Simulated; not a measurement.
# Charge state 0 of Mg_Si in SiC (F-43m)

Aim: the structure, spin and electronic states of Mg_Si in SiC (F-43m) with charge 0. The model is a cell of 54 host atoms with 1 Si taken out and 1 Mg put in.

Program: an electronic-structure code. Level of theory: plane-wave PAW DFT, r2SCAN; relaxation and single points of a defect supercell. Results are calculated unless marked as measured.

**1. Set-up**

The cell holds 54 atoms: 26 Si, 27 C and 1 Mg. Cell: a = 9.242 Å, b = 9.242 Å, c = 9.242 Å, α = 60.0°, β = 60.0°, γ = 60.0°. It derives from SiC (space group F-43m). Nearest the centre at fractional (0.333, 0.667, 0.667): Mg35 at 0.00 Å, C30 at 1.89 Å, C34 at 1.89 Å, C36 at 1.89 Å, C18 at 1.89 Å, Si25 at 3.08 Å, Si23 at 3.08 Å, Si13 at 3.08 Å.

Structure file:

```xyz
54
Lattice="0.0000 6.5349 6.5349 6.5349 0.0000 6.5349 6.5349 6.5349 0.0000" Properties=species:S:1:pos:R:3 pbc="T T T"
Si    0.0000    0.0000    0.0000
C     1.0891    1.0891    1.0891
Si    2.1783    2.1783    0.0000
C     3.2674    3.2674    1.0891
Si    4.3566    4.3566    0.0000
C     5.4457    5.4457    1.0891
Si    2.1783    0.0000    2.1783
C     3.2674    1.0891    3.2674
Si    4.3566    2.1783    2.1783
C     5.4457    3.2674    3.2674
Si    6.5349    4.3566    2.1783
C     7.6240    5.4457    3.2674
Si    4.3566    0.0000    4.3566
C     5.4457    1.0891    5.4457
Si    6.5349    2.1783    4.3566
C     7.6240    3.2674    5.4457
Si    8.7132    4.3566    4.3566
C     9.8023    5.4457    5.4457
Si    0.0000    2.1783    2.1783
C     1.0891    3.2674    3.2674
Si    2.1783    4.3566    2.1783
C     3.2674    5.4457    3.2674
Si    4.3566    6.5349    2.1783
C     5.4457    7.6240    3.2674
Si    2.1783    2.1783    4.3566
C     3.2674    3.2674    5.4457
Si    4.3566    4.3566    4.3566
C     5.4457    5.4457    5.4457
Si    6.5349    6.5349    4.3566
C     7.6240    7.6240    5.4457
Si    4.3566    2.1783    6.5349
C     5.4457    3.2674    7.6240
Si    6.5349    4.3566    6.5349
C     7.6240    5.4457    7.6240
Mg    8.7132    6.5349    6.5349
C     9.8023    7.6240    7.6240
Si    0.0000    4.3566    4.3566
C     1.0891    5.4457    5.4457
Si    2.1783    6.5349    4.3566
C     3.2674    7.6240    5.4457
Si    4.3566    8.7132    4.3566
C     5.4457    9.8023    5.4457
Si    2.1783    4.3566    6.5349
C     3.2674    5.4457    7.6240
Si    4.3566    6.5349    6.5349
C     5.4457    7.6240    7.6240
Si    6.5349    8.7132    6.5349
C     7.6240    9.8023    7.6240
Si    4.3566    4.3566    8.7132
C     5.4457    5.4457    9.8023
Si    6.5349    6.5349    8.7132
C     7.6240    7.6240    9.8023
Si    8.7132    8.7132    8.7132
C     9.8023    9.8023    9.8023
```

Screening for the image-charge correction: ε∞ = 7.06, ε0 = 10.43, computed on the host (DFPT, PBEsol, on the r2SCAN cell), and a cell off the functional's own equilibrium shifts the ionic part.

The cell's shortest repeat is 9.2 Å.

**2. Relaxing the atoms, r2SCAN**

Each atom starts 0.05 Å or so off its site in a random direction: a symmetric start keeps its symmetry, and would miss off-centre moves and Jahn–Teller distortions. Forces are taken on a 2×2×2 shifted mesh.

File q0.relax/input.yaml:

```yaml
crystal:
  lattice:
    - [0.0, 2.17829624, 2.17829624]
    - [2.17829624, 0.0, 2.17829624]
    - [2.17829624, 2.17829624, 0.0]
  atoms:
    - { symbol: Si, position: [0.0, 0.0, 0.0] }
    - { symbol: C, position: [0.25, 0.25, 0.25] }
  supercell: [3, 3, 3]
  defects: [{ substitution: { at: 34, symbol: Mg } }]
basis:
  ecutwfc: 500
  xc_grid: 2
hamiltonian:
  xc: r2scan
  pseudopotentials: { kind: paw, paw: { folder: soft_1 } }
kpoints:
  mp_grid: { grid: [2, 2, 2], shift: [0.5, 0.5, 0.5] }
scf:
  occupations: { method: fixed }
  max_iter: 80
output:
  forces: true
  charged_corrections: { epsilon: 7.06, static_epsilon: 10.43 }
relax:
  f_tol: 0.02
  max_steps: 80
  random_displacement: { amplitude: 0.05, seed: 662 }
checkpoint:
  write: "../q0.relax.run"
  compress: false
  write_wavefunctions: true
  write_every: 100000
```

Launch:

```
> dft run input.yaml --threads 4 --pin off --max-ram 7536MiB --backend cpu --events-out ev --progress --plain --runs-dir out
```

Numbers of over 12 decimals in the logs are rounded to 6 here.

Output:

```text
[... repeated set-up lines and file paths are left out, and long positions are rounded to six places ...]
Engine: dft, aarch64-unknown-linux-gnu
Pseudopotentials: kind: paw
Pseudopotential: Si, paw, valence charge 4, recommended cutoff 500 eV (meta_gga), soft_1/Si.paw
Pseudopotential: C, paw, valence charge 4, recommended cutoff 500 eV (meta_gga), soft_1/C.paw
Pseudopotential: Mg, paw, valence charge 10, recommended cutoff 500 eV (meta_gga), soft_1/Mg.paw
Functional definition: r2SCAN
  parameter k0 = 0.174
  parameter k1 = 0.065
  parameter a1 = 4.9479
  exchange = r2scan_x(k0 = k0, k1 = k1, a1 = a1)
  correlation = r2scan_c
Crystal: 54 atoms, lattice volume = 558.142 Å³
Basis set: ecut = 500 eV, 14163 PW (Γ), exchange–correlation on 144×144×144 points (8 copies of the dense FFT grid, shifted against one another)
Bands: 165, of which v1, the nominal top of the filled ones, is band 111 counted from 1 (110 counted from 0)
Symmetry: 1 space group operations
k-points: 4 of 8 (time reversal used)
Non-local potential: Si, projectors of the file, l = 0: 2, l = 1: 2, l = 2: 1
Non-local potential: C, projectors of the file, l = 0: 2, l = 1: 2, l = 2: 1
Non-local potential: Mg, projectors of the file, l = 0: 3, l = 1: 2, l = 2: 1
PAW form: soft (Blöchl's): semilocal exchange-correlation on the pseudo side does not see the compensation charge
PAW frozen core: Si, regenerated for the run's functional (the file was generated under x = pbe(κ = 0.804, μ = 0.219515), c = pbe(β = 0.066725))
PAW frozen core: C, regenerated for the run's functional (the file was generated under x = pbe(κ = 0.804, μ = 0.219515), c = pbe(β = 0.066725))
PAW frozen core: Mg, regenerated for the run's functional (the file was generated under x = pbe(κ = 0.804, μ = 0.219515), c = pbe(β = 0.066725))
PAW one-centre angular grid: Si, 302 points (default); XC on 160 Gauss nodes
PAW one-centre angular grid: C, 302 points (default); XC on 219 of its mesh's 2255 points in the sphere
PAW one-centre angular grid: Mg, 302 points (default); XC on 224 Gauss nodes
Initial density: superposition of atomic densities (chi_scale 0.1, normalization cell, long waves kept (reshape's long-wave potential 0.16 eV rms))
Initial wavefunctions: pseudopotential atomic-orbital guess
Functional: x = r2scan, c = r2scan; τ floored in thin density (d = 2e-4 eV/Å³)
SCF iter   1: F=—  HF=-25376.161135 eV  |F-HF|=—  |Δ(HF+E_count)|=         —  Δρ=1.33e-1  dr2=1.30e2  dr2_τ=1.37e1  ethr=3.10e-3  ⟨swp⟩=5.0  Hψ=2273  notcnv=0  defer=206
preconditioner: auto → Resta (q_TF=auto, 2.340 Å⁻¹)  ε∞=3.9  [insulator: Δε(μ)=0.034 eV  Ē_g=13.543 eV  n_scr=112 (ndim 8)  ℏωp=23.0 eV  f_vac=0.000  ε∞_Penn≈3.9]
SCF iter   2: F=—  HF=-25344.708072 eV  |F-HF|=—  |Δ(HF+E_count)|=    3.15e1  Δρ=5.10e-2  dr2=1.41e1  dr2_τ=1.57e0  ethr=3.10e-3  ⟨swp⟩=4.8  Hψ=1561  notcnv=0  defer=204
SCF iter   3: F=—  HF=-25345.563006 eV  |F-HF|=—  |Δ(HF+E_count)|=   8.55e-1  Δρ=2.56e-2  dr2=4.57e0  dr2_τ=2.82e-1  ethr=3.10e-3  ⟨swp⟩=2.2  Hψ=1055  notcnv=0  defer=207
SCF iter   4: F=—  HF=-25345.859278 eV  |F-HF|=—  |Δ(HF+E_count)|=   2.96e-1  Δρ=1.70e-2  dr2=2.69e0  dr2_τ=1.78e-1  ethr=2.06e-3  ⟨swp⟩=3.0  Hψ=817  notcnv=0  defer=206
SCF iter   5: F=—  HF=-25345.544336 eV  |F-HF|=—  |Δ(HF+E_count)|=   3.15e-1  Δρ=7.90e-3  dr2=5.90e-1  dr2_τ=1.00e-2  ethr=1.21e-3  ⟨swp⟩=2.0  Hψ=705  notcnv=0  defer=207
SCF iter   6: F=—  HF=-25345.562743 eV  |F-HF|=—  |Δ(HF+E_count)|=   1.84e-2  Δρ=1.09e-2  dr2=1.47e0  dr2_τ=3.68e-2  ethr=2.66e-4  ⟨swp⟩=3.0  Hψ=580  notcnv=0  defer=208  recentre
SCF iter   7: F=—  HF=-25345.522459 eV  |F-HF|=—  |Δ(HF+E_count)|=   4.03e-2  Δρ=5.74e-3  dr2=3.56e-1  dr2_τ=4.23e-3  ethr=2.66e-4  ⟨swp⟩=2.0  Hψ=536  notcnv=0  defer=208
SCF iter   8: F=—  HF=-25345.511249 eV  |F-HF|=—  |Δ(HF+E_count)|=   1.12e-2  Δρ=3.85e-3  dr2=1.72e-1  dr2_τ=1.77e-3  ethr=1.60e-4  ⟨swp⟩=1.0  Hψ=524  notcnv=0  defer=200
SCF iter   9: F=—  HF=-25345.502720 eV  |F-HF|=—  |Δ(HF+E_count)|=   8.53e-3  Δρ=3.25e-3  dr2=1.13e-1  dr2_τ=3.23e-3  ethr=7.74e-5  ⟨swp⟩=2.0  Hψ=477  notcnv=0  defer=196
SCF iter  10: F=—  HF=-25345.500787 eV  |F-HF|=—  |Δ(HF+E_count)|=   1.93e-3  Δρ=1.15e-3  dr2=1.31e-2  dr2_τ=8.43e-4  ethr=5.10e-5  ⟨swp⟩=1.0  Hψ=524  notcnv=0  defer=191
SCF iter  11: F=—  HF=-25345.503131 eV  |F-HF|=—  |Δ(HF+E_count)|=   2.34e-3  Δρ=2.53e-3  dr2=7.12e-2  dr2_τ=2.19e-3  ethr=5.89e-6  ⟨swp⟩=2.8  Hψ=796  notcnv=0  defer=205  recentre
SCF iter  12: F=—  HF=-25345.500357 eV  |F-HF|=—  |Δ(HF+E_count)|=   2.77e-3  Δρ=4.23e-4  dr2=1.76e-3  dr2_τ=1.11e-5  ethr=5.89e-6  ⟨swp⟩=2.0  Hψ=485  notcnv=0  defer=191
SCF iter  13: F=—  HF=-25345.500018 eV  |F-HF|=—  |Δ(HF+E_count)|=   3.39e-4  Δρ=9.68e-5  dr2=7.07e-5  dr2_τ=3.69e-6  ethr=7.91e-7  ⟨swp⟩=1.0  Hψ=566  notcnv=0  defer=191
SCF iter  14: F=—  HF=-25345.500039 eV  |F-HF|=—  |Δ(HF+E_count)|=   2.08e-5  Δρ=3.20e-4  dr2=1.22e-3  dr2_τ=2.97e-5  ethr=3.19e-8  ⟨swp⟩=2.0  Hψ=811  notcnv=0  defer=191
SCF iter  15: F=—  HF=-25345.500022 eV  |F-HF|=—  |Δ(HF+E_count)|=   1.64e-5  Δρ=1.83e-4  dr2=3.86e-4  dr2_τ=1.36e-5  ethr=3.19e-8  ⟨swp⟩=2.2  Hψ=657  notcnv=0  defer=191
SCF iter  16: F=—  HF=-25345.500015 eV  |F-HF|=—  |Δ(HF+E_count)|=   7.35e-6  Δρ=8.09e-5  dr2=7.55e-5  dr2_τ=1.46e-7  ethr=3.19e-8  ⟨swp⟩=1.0  Hψ=469  notcnv=0  defer=191
SCF iter  17: F=-25345.500009 eV  HF=-25345.500014 eV  |F-HF|=4.81e-6  |Δ(HF+E_count)|=   1.37e-6  Δρ=2.22e-5  dr2=5.76e-6  dr2_τ=1.65e-8  ethr=4.50e-9  ⟨swp⟩=3.0  Hψ=1649  notcnv=0
SCF 1 converged in 17 iterations: F = -25345.500009 eV  dr2 = 5.76e-6
  greatest PAW one-centre occupation: 1.000 electrons in one spin orbital (limit 2), on the Mg atom at site 34 (counted from 0), in its partial waves of l = 0
relax step   1: F+E_penalty+E_count = -25345.50000876 eV  Δ(F+E_penalty+E_count) = +0.000e0 eV  max|allowed force component| = 3.706e0 eV/Å  Δτ_max = 0.0000 Å  (17 SCF iters, dr2 threshold 1.00e-5 eV, accepted)
[... the SCF cycles and remarks between the steps are left out from here to the last step ...]
relax step   2: F+E_penalty+E_count = -25347.78145531 eV  Δ(F+E_penalty+E_count) = -2.281e0 eV  max|allowed force component| = 1.841e0 eV/Å  Δτ_max = 0.1132 Å  (17 SCF iters, dr2 threshold 1.00e-4 eV, accepted)
relax step   3: F+E_penalty+E_count = -25348.51558734 eV  Δ(F+E_penalty+E_count) = -7.341e-1 eV  max|allowed force component| = 2.223e-1 eV/Å  Δτ_max = 0.1193 Å  (20 SCF iters, dr2 threshold 1.00e-4 eV, accepted)
[...]
SCF iter  35: F=—  HF=-25348.528888 eV  |F-HF|=—  |Δ(HF+E_count)|=   4.86e-9  Δρ=4.50e-6  dr2=2.05e-7  dr2_τ=2.49e-9  ethr=1.35e-9  ⟨swp⟩=1.0  Hψ=469  notcnv=0  defer=191
SCF iter  36: F=—  HF=-25348.528888 eV  |F-HF|=—  |Δ(HF+E_count)|=   1.06e-7  Δρ=8.00e-5  dr2=7.61e-5  dr2_τ=1.71e-6  ethr=9.23e-11  ⟨swp⟩=1.2  Hψ=516  notcnv=0  defer=191
SCF iter  37: F=—  HF=-25348.528888 eV  |F-HF|=—  |Δ(HF+E_count)|=   1.52e-8  Δρ=7.48e-5  dr2=6.64e-5  dr2_τ=1.39e-6  ethr=9.23e-11  ⟨swp⟩=1.0  Hψ=469  notcnv=0  defer=191
SCF iter  38: F=—  HF=-25348.528888 eV  |F-HF|=—  |Δ(HF+E_count)|=   8.50e-8  Δρ=1.65e-5  dr2=3.23e-6  dr2_τ=6.18e-8  ethr=9.23e-11  ⟨swp⟩=1.0  Hψ=469  notcnv=0  defer=191
SCF iter  39: F=—  HF=-25348.528888 eV  |F-HF|=—  |Δ(HF+E_count)|=   4.00e-9  Δρ=4.64e-6  dr2=2.54e-7  dr2_τ=5.97e-9  ethr=9.23e-11  ⟨swp⟩=1.0  Hψ=469  notcnv=0  defer=191
SCF iter  40: F=—  HF=-25348.528888 eV  |F-HF|=—  |Δ(HF+E_count)|=  1.53e-10  Δρ=4.96e-6  dr2=2.91e-7  dr2_τ=5.97e-9  ethr=9.23e-11  ⟨swp⟩=1.0  Hψ=469  notcnv=0  defer=191
SCF iter  41: F=—  HF=-25348.528888 eV  |F-HF|=—  |Δ(HF+E_count)|=  4.73e-10  Δρ=7.31e-6  dr2=6.43e-7  dr2_τ=1.59e-8  ethr=9.23e-11  ⟨swp⟩=1.0  Hψ=469  notcnv=0  defer=191
SCF iter  42: F=—  HF=-25348.528888 eV  |F-HF|=—  |Δ(HF+E_count)|=  8.26e-10  Δρ=3.63e-6  dr2=1.58e-7  dr2_τ=1.04e-9  ethr=9.23e-11  ⟨swp⟩=1.0  Hψ=469  notcnv=0  defer=191
SCF iter  43: F=—  HF=-25348.528888 eV  |F-HF|=—  |Δ(HF+E_count)|=  3.60e-10  Δρ=5.39e-6  dr2=3.46e-7  dr2_τ=9.04e-9  ethr=7.12e-11  ⟨swp⟩=1.0  Hψ=469  notcnv=0  defer=191
SCF iter  44: F=—  HF=-25348.528888 eV  |F-HF|=—  |Δ(HF+E_count)|=  6.55e-11  Δρ=5.46e-6  dr2=3.54e-7  dr2_τ=4.22e-9  ethr=7.12e-11  ⟨swp⟩=1.0  Hψ=469  notcnv=0  defer=191
SCF iter  45: F=—  HF=-25348.528888 eV  |F-HF|=—  |Δ(HF+E_count)|=   2.72e-9  Δρ=1.45e-5  dr2=2.49e-6  dr2_τ=6.17e-8  ethr=7.12e-11  ⟨swp⟩=1.0  Hψ=469  notcnv=0  defer=191  recentre
SCF iter  46: F=—  HF=-25348.528888 eV  |F-HF|=—  |Δ(HF+E_count)|=   2.79e-9  Δρ=4.50e-6  dr2=2.41e-7  dr2_τ=6.34e-9  ethr=7.12e-11  ⟨swp⟩=1.0  Hψ=469  notcnv=0  defer=191
SCF iter  47: F=—  HF=-25348.528888 eV  |F-HF|=—  |Δ(HF+E_count)|=  1.89e-10  Δρ=6.53e-6  dr2=5.08e-7  dr2_τ=5.36e-9  ethr=7.12e-11  ⟨swp⟩=1.0  Hψ=469  notcnv=0  defer=191
SCF iter  48: F=-25348.528888 eV  HF=-25348.528888 eV  |F-HF|=5.85e-8  |Δ(HF+E_count)|=  5.17e-10  Δρ=2.42e-6  dr2=6.99e-8  dr2_τ=2.67e-10  ethr=4.50e-11  ⟨swp⟩=1.5  Hψ=1255  notcnv=0
SCF 6 converged in 48 iterations: F = -25348.528888 eV  dr2 = 6.99e-8
relax step   6: F+E_penalty+E_count = -25348.52888791 eV  Δ(F+E_penalty+E_count) = -6.849e-4 eV  max|allowed force component| = 1.914e-2 eV/Å  Δτ_max = 0.0050 Å  (48 SCF iters, accepted)
NSCF: frozen V_eff on 4 k-points
the band table was solved once a step of the walk had ended and its energy, with any forces and stress, was formed, with the checks that follow a solve (3807 applications of the Hamiltonian). They found nothing against the state; [...]
iter 1 solved again at ethr=2.77e-11 eV; its pass at ethr=3.10e-3 eV (dr2=6.15e-8 eV) is discarded
SCF iter   1: F=—  HF=-25348.528888 eV  |F-HF|=—  |Δ(HF+E_count)|=         —  Δρ=2.42e-6  dr2=6.99e-8  dr2_τ=2.67e-10  ethr=2.77e-11  ⟨swp⟩=1.0  Hψ=1836  notcnv=0
SCF iter   2: F=—  HF=-25348.528890 eV  |F-HF|=—  |Δ(HF+E_count)|=   1.63e-6  Δρ=3.24e-4  dr2=1.26e-3  dr2_τ=2.84e-5  ethr=2.77e-11  ⟨swp⟩=4.0  Hψ=1756  notcnv=0  recentre
SCF iter   3: F=—  HF=-25348.528888 eV  |F-HF|=—  |Δ(HF+E_count)|=   1.63e-6  Δρ=1.06e-5  dr2=1.35e-6  dr2_τ=3.11e-8  ethr=2.77e-11  ⟨swp⟩=2.0  Hψ=810  notcnv=0
SCF iter   4: F=—  HF=-25348.528888 eV  |F-HF|=—  |Δ(HF+E_count)|=  4.87e-10  Δρ=1.10e-5  dr2=1.44e-6  dr2_τ=1.33e-8  ethr=2.77e-11  ⟨swp⟩=1.0  Hψ=469  notcnv=0
SCF iter   5: F=—  HF=-25348.528888 eV  |F-HF|=—  |Δ(HF+E_count)|=   1.51e-9  Δρ=3.21e-6  dr2=1.22e-7  dr2_τ=2.38e-9  ethr=2.77e-11  ⟨swp⟩=1.0  Hψ=469  notcnv=0
SCF iter   6: F=-25348.528888 eV  HF=-25348.528888 eV  |F-HF|=5.37e-8  |Δ(HF+E_count)|=  1.09e-10  Δρ=2.33e-6  dr2=6.44e-8  dr2_τ=1.29e-9  ethr=2.77e-11  ⟨swp⟩=1.2  Hψ=1161  notcnv=0
SCF 7 converged in 6 iterations: F = -25348.528888 eV  dr2 = 6.44e-8
NSCF: frozen V_eff on 4 k-points
the band table was solved once a step of the walk had ended and its energy, with any forces and stress, was formed, with the checks that follow a solve (2445 applications of the Hamiltonian). They found nothing against the state; [...]
SCF converged after 6 iterations
Free energy (F): -25348.528888 eV
Harris-Foulkes:  -25348.528888 eV  (|F-HF|=5.37e-8)
Internal energy: -25348.528888 eV  (E = F + TS)
E sigma→0 (E₀):  -25348.528888 eV
Fermi energy:    9.717849 eV
--- Per-component energies (eV) ---
  E_band       = 354.185554
  E_kinetic    = 3644.173442
  E_local      = -4376.896653  (includes V_loc(G=0)·N_el)
  E_nonlocal   = 1366.273295
  E_hartree    = 1523.480825
  E_xc         = -2712.038217
  E_vxc        = -3167.223367  (∫ρ·V_xc dr)
  E_paw        = -16523.154006  (= ΣΔE_a)
  E_vpaw       = -307.438523  (= ΣTr[D̂ρ^β])
  E_aug_tail   = 0.000362  (compensation charges beyond the density's cutoff)
  E_vtau       = 148.335327  (kinetic-family band-sum trace: ∫τ·v_τ [+ j·A + Jᵃ·Aᵃ] dr)
  E_ewald      = -8267.685572
  E_core_change = -2.682364  (= ΣΔE_core)
  E_smearing   = -0.000000  (= −TS)
  E_closure    = 0.000000  (closes the sum)
  Σ components = -25348.528888   (vs F -25348.528888, Δ=0.00e0)
--- Forces (eV/Å), atoms counted from 1 ---
  atom   1  Si     0.00208832     0.00514634     0.00010722
  atom   2  C     -0.00330547     0.00213688     0.00269666
  [... 2 atoms left out ...]
  atom   5  Si    -0.00178540    -0.00488298    -0.01167380
  [... 7 atoms left out ...]
  atom  13  Si    -0.01061140     0.01043618    -0.00259027
  [... 4 atoms left out ...]
  atom  18  C     -0.01927566    -0.00205008    -0.00302974
  [... 4 atoms left out ...]
  atom  23  Si    -0.00157192    -0.01037085     0.00654215
  [... 6 atoms left out ...]
  atom  30  C      0.01207237     0.00311586    -0.00235673
  atom  31  Si     0.00413707     0.01687372     0.00530588
  [... 2 atoms left out ...]
  atom  34  C      0.00956247    -0.00064549     0.01122511
  atom  35  Mg     0.00322331    -0.00520329    -0.01374323
  atom  36  C     -0.01067345     0.01139237     0.01067591
  [... 16 atoms left out ...]
  atom  53  Si    -0.00242243     0.00681629     0.00088932
  [... 1 atom left out ...]
  max |Σ_I F_I| component: 9.60e-3 eV/Å
--- Band table (eV) ---
  k-point 0: bands = ["-66.7650", "-31.9027", "-31.8939", "-31.8544", [... 157 left out ...] "18.1154", "18.1955", "18.2647", "18.4326"]
  k-point 1: bands = ["-66.7650", "-31.9027", "-31.8939", "-31.8544", [... 157 left out ...] "17.9858", "18.0205", "18.0728", "18.2342"]
  [... further k-points left out ...]
--- Relaxed structure (6 steps of the walk, 5 accepted, 0 SCFs on fresh bases) ---
  F+E_penalty+E_count = -25348.52888791 eV   max|allowed force component| = 1.914e-2 eV/Å
  atoms:
    - { symbol: Si, position: [0.000837, 0.000484, -0.001084] }
    - { symbol: C, position: [0.084245, 0.083885, 0.082393] }
    [... 2 atoms left out ...]
    - { symbol: Si, position: [0.001305, 0.001843, 0.665626] }
    [... 7 atoms left out ...]
    - { symbol: Si, position: [0.000954, 0.667327, 0.000200] }
    [... 4 atoms left out ...]
    - { symbol: C, position: [0.056283, 0.760016, 0.758510] }
    [... 4 atoms left out ...]
    - { symbol: Si, position: [0.335070, -0.001990, 0.667659] }
    [... 6 atoms left out ...]
    - { symbol: C, position: [0.427262, 0.387832, 0.757085] }
    - { symbol: Si, position: [0.335004, 0.668895, -0.003496] }
    [... 2 atoms left out ...]
    - { symbol: C, position: [0.427479, 0.758029, 0.387045] }
    - { symbol: Mg, position: [0.334670, 0.666717, 0.665271] }
    - { symbol: C, position: [0.422856, 0.757801, 0.756112] }
    [... 16 atoms left out ...]
    - { symbol: Si, position: [0.664362, 0.669054, 0.667075] }
    [... 1 atom left out ...]
```

The job ended after 6.1 min (4 threads of Arm Neoverse V1, shared host; peak memory 2.8 GiB).

Step by step:

```tsv
step	energy less that of the first step (eV)	largest force component (eV/Å)
1	0.0000	3.7061
2	-2.2814	1.8411
3	-3.0156	0.2223
4	-3.0037	0.2418
5	-3.0282	0.0511
6	-3.0289	0.0191
```

Relaxation step 4 was tried and not accepted.

The atoms that moved most (Å, from the sites as typed, ahead of the random displacement, the mean shift of all atoms taken out):

```tsv
atom	dx	dy	dz	length
C30	-0.136	0.118	-0.127	0.220
C34	-0.135	-0.121	0.116	0.215
C18	0.127	-0.119	-0.119	0.211
C36	0.097	0.082	0.084	0.152
Si53	0.024	-0.010	-0.007	0.027
Si23	-0.001	0.020	-0.009	0.022
Si29	-0.017	0.001	-0.013	0.022
Si31	-0.003	-0.010	0.018	0.021
```

The largest force component ends at 0.0191 eV/Å, within the tolerance of 0.02 eV/Å. The energy fell by 3.03 eV, counted from the randomly displaced start.

Neighbours of Mg35 at the end:

```tsv
atom	distance (Å)
C36	2.038
C34	2.099
C18	2.101
C30	2.104
Si53	3.066
Si31	3.073
Si23	3.075
Si21	3.080
Si25	3.084
Si47	3.084
Si51	3.087
Si5	3.089
Si13	3.090
Si17	3.095
Si33	3.098
Si29	3.101
```

[end of part 1 of 2]

[Logs are printed without paths, hosts, clocks, repeated set-up lines and the standing remarks that a program may print on its own settings, such as how far it seeks lower states.]

[Hosts, paths, dates, database ids (printed as entryN), source tags and the programs' standing remarks are cut or masked in the printed files.]

[A defect's name tells the site on which it was built; relaxed atoms can leave that site.]

[For some hosts the program warned that the k-mesh of the response run may be too coarse for force constants and the static dielectric constant; such warnings are not shown here.]
